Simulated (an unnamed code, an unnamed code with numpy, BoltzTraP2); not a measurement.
# Al2O3 (Corundum): Seebeck coefficient, 600 K against p-type doping, fitted and tested on a withheld row

System: Al2O3 (Corundum), 4 Al and 6 O in the cell, space group R-3c. Cell as run: a = 5.130, b = 5.130, c = 5.130 Å, angles 55.3, 55.3, 55.3°, 10 atoms. From the study “Al2O3 (Corundum): band edges, effective masses and transport”.

Method: DFT LDA, scalar-relativistic, plane waves, PAW (unnamed code). Settings shared by all rows: cutoff 420 eV, Gaussian occupations. Semilocal functionals usually give gaps that are too small, and light masses that are too light along with them. The cell is held at the given size, where this functional leaves a pressure of -5.2 GPa; gaps, masses and elastic constants belong to that cell.

Boltzmann transport in rigid bands with a constant relaxation time, without phonon drag. Mean of the diagonal.

Computed values, one withheld:

| p-type doping (cm⁻³) | Seebeck coefficient, 600 K (μV/K) |
| --- | --- |
| 1.000e17 | 1042.8 |
| 1.000e18 | 844.4 |
| 3.000e18 | 749.7 |
| 1.000e19 | 646.0 |
| 3.000e19 | 551.3 |
| 1.000e20 | 447.7 |
| 3.000e20 | ? |
| 1.000e21 | 250.6 |

What Seebeck coefficient, 600 K should the row at p-type doping = 3.000e20 cm⁻³ hold? Fit a suitable law to the other rows.

**Law.** For a non-degenerate semiconductor the Seebeck coefficient moves by (k/e) ln 10 = 198 μV/K for each decade of carriers, a straight line in log10 n. Only rows with |S| over 200 μV/K (a picked bound, near the onset of degeneracy) and past any maximum of |S| are used. In symbols, S = c0 + c1 log10 n, with Seebeck coefficient, 600 K in μV/K.

**Fit.** Least squares on 7 rows: the means are 18.9934 for log10 n and 647.5 for the value; the sums about the means are Sxx = 10.5008 and Sxy = -2080.44. So c1 = Sxy/Sxx = -198.123 and c0 = 647.5 − c1 × 18.9934 = 4410.53.

| p-type doping (cm⁻³) | log10 n | computed | fit | computed − fit |
| --- | --- | --- | --- | --- |
| 1.000e17 | 17 | 1042.8 | 1042.44 | 0.36 |
| 1.000e18 | 18 | 844.4 | 844.32 | 0.08 |
| 3.000e18 | 18.477 | 749.7 | 749.81 | -0.11 |
| 1.000e19 | 19 | 646.0 | 646.19 | -0.19 |
| 3.000e19 | 19.477 | 551.3 | 551.69 | -0.39 |
| 1.000e20 | 20 | 447.7 | 448.07 | -0.37 |
| 1.000e21 | 21 | 250.6 | 249.95 | 0.65 |

The slope is -198 μV/K a decade, 100 % of the non-degenerate 198.

**Prediction.** At p-type doping = 3.000e20 cm⁻³, log10 n = 20.477, so the law predicts 353.57 μV/K. The computed value is 353.3 μV/K, 0.27 below the prediction (0.1 % of it). The row lies between fitted rows, so this is an interpolation. The miss is smaller than the rms residual of the fit, 0.36.

Wall times in the study that this comes from, which may hold more runs than are used here (unnamed code, LDA, Al2O3, 10 atoms, k-mesh 6×6×6, cutoff 420 eV), all on 4 threads of Arm Neoverse N1, shared host:

| run | dense mesh | wall time |
| --- | --- | --- |
| SCF | – | 3.1 s |
| relaxation of atoms | – | 10 s |
| SCF, dense-mesh levels and bands, from a saved state | 12×12×12 | 14 s |
| SCF and states at listed k-points, from a saved state | – | 11 s |

[Hosts, paths, dates, database ids (printed as entryN), source tags and the programs' standing remarks are cut or masked in the printed files.]
